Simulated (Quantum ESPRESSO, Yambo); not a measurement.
# A GW chain in Yambo: HfS2 (P-3m1), part 3 of 3

How does a plane-wave GW calculation on HfS2 (P-3m1) run from the first input to the gap?

Quantum ESPRESSO 7.5 and Yambo 5.3.0; PBE and many-body steps on it, plane waves. Known limits of the many-body steps: not at the basis limit; no spin-orbit coupling.

So far. Step 3 (Bands along the symmetry lines): The gap is 1.015 eV, −0.009 eV from the run before at this level. Step 4 (Empty states on the mesh, 6×6×4 mesh, 291 bands): On this mesh the gap is 1.024 eV.

## 6. Screening and self-energy, 6×6×4 mesh, 125 bands, screening to 136.1 eV

G0W0 replaces the xc potential by the self-energy, built once from these orbitals. Only a window of levels is corrected, while the sums run over the empty bands that the input names.

This step: G0W0 on PBE, plane waves, norm-conserving pseudopotentials.

The input, gw2.in:

```
HF_and_locXC
gw0
dyson
ppa
em1d
rim_cut
RandQpts= 1000000
RandGvec= 1 RL
EXXRLvcs= 50 Ry
VXCRLvcs= 200 Ry
Chimod= "HARTREE"
% BndsRnXp
 1 | 125 |
%
NGsBlkXp= 10 Ry
% LongDrXp
 1 | 1 | 1 |
%
% GbndRnge
 1 | 125 |
%
DysSolver= "n"
ExtendOut
PPAPntXp= 27.21138 eV
% QPkrange
 1 | 1 | 11 | 14 |
 12 | 12 | 11 | 14 |
 8 | 8 | 11 | 14 |
%
```

On the command line:

```sh
$ OMP_NUM_THREADS=1 mpirun -n 4 yambo -F gw2.in -J gw2 -C gw2 > gw2.log
```

The program printed:

```text
 Yambo, version 5.3.0

 [02] CORE Variables Setup
 =========================

  [... cell, symmetries and grids as in the set-up ...]

  [02.05] Energies & Occupations
  ==============================

  [X] === General ===
  [X] Electronic Temperature                        :  0.000000  0.000000 [eV K]
  [X] Bosonic    Temperature                        :  0.000000  0.000000 [eV K]
  [X] Finite Temperature mode                       : no
  [X] El. density                                   :  0.35852E+24 [cm-3]
  [X] Fermi Level                                   :  7.361181 [eV]

  [X] === Gaps and Widths ===
  [X] Conduction Band Min                           :  1.024320 [eV]
  [X] Valence Band Max                              :  0.000000 [eV]
  [X] Filled Bands                                  :  12
  [X] Empty Bands                                   :   13  291
  [X] Direct Gap                                    :  1.902512 [eV]
  [X] Direct Gap localized at k                     :   8
  [X] Indirect Gap                                  :  1.024320 [eV]
  [X] Indirect Gap between kpts                     :   1  12
  [X] Last valence band width                       :  1.966079 [eV]
  [X] 1st conduction band width                     :  1.693782 [eV]

 [03] Transferred momenta grid and indexing
 ==========================================

 IBZ Q-points                                      :  24
 BZ  Q-points                                      :  144

 K/Q-points units:
 rlu = crystal or reduced units; cc = cartesian coordinates; iku = interal k-units

 Q [ 1]         [rlu]:  0.000000  0.000000  0.000000
 Q [ 2]         [rlu]:  0.000000  0.000000  0.250000
 Q [ 3]         [rlu]:  0.000000  0.000000 -0.500000
 Q [ 4]         [rlu]:  0.97008E-18  0.16667       0.0000
 Q [ 5]         [rlu]:  0.97008E-18  0.16667      0.25000
 Q [ 6]         [rlu]:  0.97008E-18  0.16667     -0.50000
 Q [ 7]         [rlu]:  0.19402E-17  0.33333       0.0000
 Q [ 8]         [rlu]:  0.19402E-17  0.33333      0.25000
 Q [ 9]         [rlu]:  0.19402E-17  0.33333     -0.50000
 Q [10]         [rlu]: -0.29102E-17 -0.50000       0.0000
     [... 12 further rows ...]
 Q [23]         [rlu]:  0.19402E-17  0.33333     -0.25000
 Q [24]         [rlu]: -0.166667  0.500000 -0.250000

 [04] Coloumb potential Random Integration (RIM)
 ===============================================

  [04.01] RIM initialization
  ==========================

  * Diagonal components only detected *

  8 x (sBL volume)        :  0.030505 [a.u.]
  sBZ random points       :  1000000
  Points outside the sBZ  :   7994252
  RL volume               :  0.549095 [a.u.]
  Integrated volume       :  0.549490 [a.u.]

  [04.02] RIM integrals
  =====================

  Gamma point sphere radius             :  0.056677 [a.u.]
  Points outside the sphere             :   799596
  [Int_sBZ(q=0) 1/q^2]*(Vol_sBZ)^(-1/3) =:  7.696334
                                 should be <:  7.795600

  Summary of Coulomb integrals for non-metallic bands |Q|[au] RIM/Bare

  Q [1] 0.100000E-4 0.987267 * Q [2] 0.142091 0.997993
  Q [4] 0.176033 1.082887 * Q [5] 0.226224 1.046306
  Q [22] 0.226224 1.044877 * Q [3] 0.284181 1.005970
  Q [13] 0.304899 1.028800 * Q [6] 0.334285 1.011919
  Q [14] 0.336382 1.022188 * Q [7] 0.352067 1.021675
  Q [23] 0.379658 1.017251 * Q [8] 0.379658 1.017729
  Q [15] 0.416800 1.010989 * Q [9] 0.452449 1.009935
  Q [16] 0.465740 1.012663 * Q [17] 0.486933 1.011235
  Q [24] 0.486933 1.010965 * Q [10] 0.528100 1.010302
  Q [18] 0.545594 1.007704 * Q [11] 0.546881 1.009394
  Q [12] 0.599707 1.006933 * Q [19] 0.609797 1.007673
  Q [20] 0.626133 1.007174 * Q [21] 0.672764 1.005630

 [WARNING] [Xp] User bands 1-125 break level degeneracy

 [05] Dipoles
 ============

  [05.01] Setup: observables and procedures
  =========================================

  [WARNING] [x,Vnl] slows the Dipoles computation. To neglect it rename the ns.kb_pp file

 [06] Dynamic Dielectric Matrix (PPA)
 ====================================

 [WR./gw2//ndb.pp]---------------------------------------------------------------
  Brillouin Zone Q/K grids (IBZ/BZ)                :   24  144   24  144
  RL vectors                                       :   3501 [WF]
  Coulomb cutoff potential                         : none
  Electronic Temperature                           :  0.000000 [K]
  Bosonic    Temperature                           :  0.000000 [K]
  PPA    diel. fun.  energies                      : Perdew, Burke & Ernzerhof(X)+Perdew, Burke & Ernzerhof(C)
  wavefunctions                                    : Perdew, Burke & Ernzerhof(X)+Perdew, Burke & Ernzerhof(C)
  Global Gauge                                     : length
  X matrix size                                    :  251
  X band range                                     :    1  125
  X e/h energy range                               : -1.000000 -1.000000 [eV]
  X Time ordering                                  : R
  X Hxc Kernel                                     : HARTREE
  X Drude frequency                                :  0.000000  0.000000
  X poles                                          :  100.0000 [o/o]
  RL vectors in the sum                            :   3501
  [r,Vnl] included                                 : yes
  Field direction                                  :  0.577350E-5  0.577350E-5  0.577350E-5
  BZ energy Double Grid                            : no
  BZ energy DbGd points                            : 0
  BZ Q point size factor                           : -1.000000
  X Optical Averaged directions                    : none

 [07] Local Exchange-Correlation + Non-Local Fock
 ================================================

 [VXC] Plane waves :  21577
 [EXS] Plane waves :  2731

 QP @ state[ 1 ] K range:  1  1
 QP @ state[ 1 ] b range:  11  14
 QP @ state[ 2 ] K range:   8   8
 QP @ state[ 2 ] b range:  11  14
 QP @ state[ 3 ] K range:  12  12
 QP @ state[ 3 ] b range:  11  14

 [xc] Functional : Perdew, Burke & Ernzerhof(X)+Perdew, Burke & Ernzerhof(C)
 [xc] LIBXC used to calculate xc functional
  PP Number of Atomic Species                      :  2
  NLCC RL compoments                               :  21577
  PP Number of Atomic Species                      :  2
  NLCC RL compoments                               :  21577

 [xc] E_xc :  -10.53219 [Ha]
      E_xc :  -21.06438 [Ry]

  Local XC kind (lXC) : Perdew, Burke & Ernzerhof(X)+Perdew, Burke & Ernzerhof(C)
  Non-Local XC kind (nlXC) : Hartree-Fock

  Corrections @ K [1] :  [eV]
 <11|nlXC|11> = -16.01664  0.13245E-17 <11|lXC|11> = -13.66741  0.000000
 <12|nlXC|12> = -15.85230 -0.87945E-17 <12|lXC|12> = -13.45462  0.000000
 <13|nlXC|13> = -7.973094 -0.48506E-18 <13|lXC|13> = -13.37318  0.000000
 <14|nlXC|14> = -7.973331  0.28443E-17 <14|lXC|14> = -13.37318  0.000000

  Corrections @ K [8] :  [eV]
 <11|nlXC|11> = -15.97020 -0.35864E-17 <11|lXC|11> = -13.28209  0.18882E-15
 <12|nlXC|12> = -15.91569  0.22877E-16 <12|lXC|12> = -13.28488  0.000000
 <13|nlXC|13> = -7.754809  0.12407E-17 <13|lXC|13> = -12.42448  0.000000
 <14|nlXC|14> = -7.897155  0.68310E-18 <14|lXC|14> = -14.06859  0.000000

  Corrections @ K [12] :  [eV]
 <11|nlXC|11> = -16.22628 -0.10298E-16 <11|lXC|11> = -13.32636 -0.37763E-15
 <12|nlXC|12> = -16.01541  0.32094E-17 <12|lXC|12> = -13.18379  0.000000
 <13|nlXC|13> = -7.829674  0.37779E-17 <13|lXC|13> = -12.33175  0.000000
 <14|nlXC|14> = -7.985028 -0.16061E-18 <14|lXC|14> = -14.61668  0.000000

 [08] Dyson equation: Newton solver
 ==================================

  [08.01] G0W0 (W PPA)
  ====================

  [  GW  ] Bands range     :    1  125
  [GW/PPA] G damping       :  0.100000 [eV]

  QP @ state[ 1 ] K range:  1  1
  QP @ state[ 1 ] b range:  11  14
  QP @ state[ 2 ] K range:   8   8
  QP @ state[ 2 ] b range:  11  14
  QP @ state[ 3 ] K range:  12  12
  QP @ state[ 3 ] b range:  11  14

   Sc/G bands                                       :    1  125
   Sc/G damping                                     :  0.100000 ev
   Sc bands terminator                              : no
   Sx RL components                                 :  2731

   QP @ state[ 1 ] K range                          :  1  1
   QP @ state[ 1 ] b range                          :  11  14
   QP @ state[ 2 ] K range                          :   8   8
   QP @ state[ 2 ] b range                          :  11  14
   QP @ state[ 3 ] K range                          :  12  12
   QP @ state[ 3 ] b range                          :  11  14
   GF energies kind                                 : Perdew, Burke & Ernzerhof(X)+Perdew, Burke & Ernzerhof(C)
   GF WF`s kind                                     : Perdew, Burke & Ernzerhof(X)+Perdew, Burke & Ernzerhof(C)
   Xs energies kind                                 : Perdew, Burke & Ernzerhof(X)+Perdew, Burke & Ernzerhof(C)
   Xs WF`s kind                                     : Perdew, Burke & Ernzerhof(X)+Perdew, Burke & Ernzerhof(C)

 [11] Game Over & Game summary
```

Hardware: 4 MPI ranks of Intel Xeon Platinum 8259CL at 2.50GHz (Skylake/Cascade Lake), shared host.

Numbers from this step:

```
G0W0 gap on the points computed              : 2.135 eV
starting gap on the mesh                     : 1.024 eV
k of the valence top                         : 0, 0, 0
k of the conduction bottom                   : 0, -0.5, -0.5
least direct G0W0 gap on the computed points : 3.061 eV
Z at the valence top                         : 0.7800
Z at the conduction bottom                   : 0.8000
```

The gap on the mesh goes from 1.02 eV to 2.14 eV, a correction of +1.11 eV.

Limits: finite bands, cutoff and mesh; no spin-orbit coupling. v1 is the top filled band, c1 the lowest empty one. Levels before and after the correction, in eV, zero at the valence-band top of each column:

|  | conduction bottom | valence top |
| --- | --- | --- |
| Kohn-Sham | 1.02 | 0.00 |
| G0W0 | 2.14 | 0.00 |

|  | level | energy (eV) |
| --- | --- | --- |
| Kohn-Sham | Γ v2 | -0.148 |
| Kohn-Sham | Γ v1 | 0.000 |
| Kohn-Sham | Γ c1-c2 | 1.922 |
| Kohn-Sham | (0 -0.5 -0.5) v2 | -1.134 |
| Kohn-Sham | (0 -0.5 -0.5) v1 | -0.921 |
| Kohn-Sham | (0 -0.5 -0.5) c1 | 1.024 |
| Kohn-Sham | (0 -0.5 -0.5) c2 | 3.954 |
| G0W0 | Γ v2 | -0.146 |
| G0W0 | Γ v1 | 0.000 |
| G0W0 | Γ c1-c2 | 3.264 |
| G0W0 | (0 -0.5 -0.5) v2 | -1.218 |
| G0W0 | (0 -0.5 -0.5) v1 | -0.989 |
| G0W0 | (0 -0.5 -0.5) c1 | 2.135 |
| G0W0 | (0 -0.5 -0.5) c2 | 5.516 |

## 7. Where the time went

Times are wall times on the hardware named with each run, good to a factor of about two.

| step | time | memory (GiB) |
| --- | --- | --- |
| ground state | 8.7 s | 0.27 |
| bands along the symmetry lines | 8.9 s | 0.24 |
| empty states on the mesh | 88 s | 0.53 |

## 8. Results

```json
{
 "PBE gap": "1.02 eV, indirect",
 "G0W0 gap on the mesh": "2.14 eV",
 "GW settings": "6×6×4 mesh, 125 bands, screening to 136.1 eV, Godby-Needs plasmon pole",
 "known limits": "not at the basis limit; no spin-orbit coupling"
}
```

In words: G0W0 moves the gap on the mesh from 1.02 eV to 2.14 eV (+1.11 eV), with Z of 0.78 and 0.80 at the edges. Only 3 of the mesh's irreducible points were corrected, so a valley elsewhere could overtake. The dearest step here is «screening and self-energy». Against experiment, by G0W0@PBE: the gap of 2.13 eV lies +0.17 eV from the measured 1.96 eV (indirect, quoted 2022). The calculation has static nuclei and no excitons; a measured gap holds zero-point and thermal motion, which mostly lowers it. Bands and cutoff are finite, so the gap is not at the basis limit. The miss can reach some tenths of an eV and take either sign; the mesh is an error of its own. In the G0W0 run levels were corrected at 3 k points alone, so a gap called «on the mesh» is the least over those, and an edge elsewhere would be missed. The many-body steps are scalar-relativistic: spin-orbit coupling is not in them.

[Paths, hosts, dates, memory and timing lines, banners, echoed tables and standing remarks are left out of the program output.]

[Logs are printed without paths, hosts, clocks, repeated set-up lines and the standing remarks that a program may print on its own settings, such as how far it seeks lower states.]

[Runs of the session that timed out or met a known fault of the program may be left out.]

[Hosts, paths, dates, database ids (printed as entryN), source tags and the programs' standing remarks are cut or masked in the printed files.]
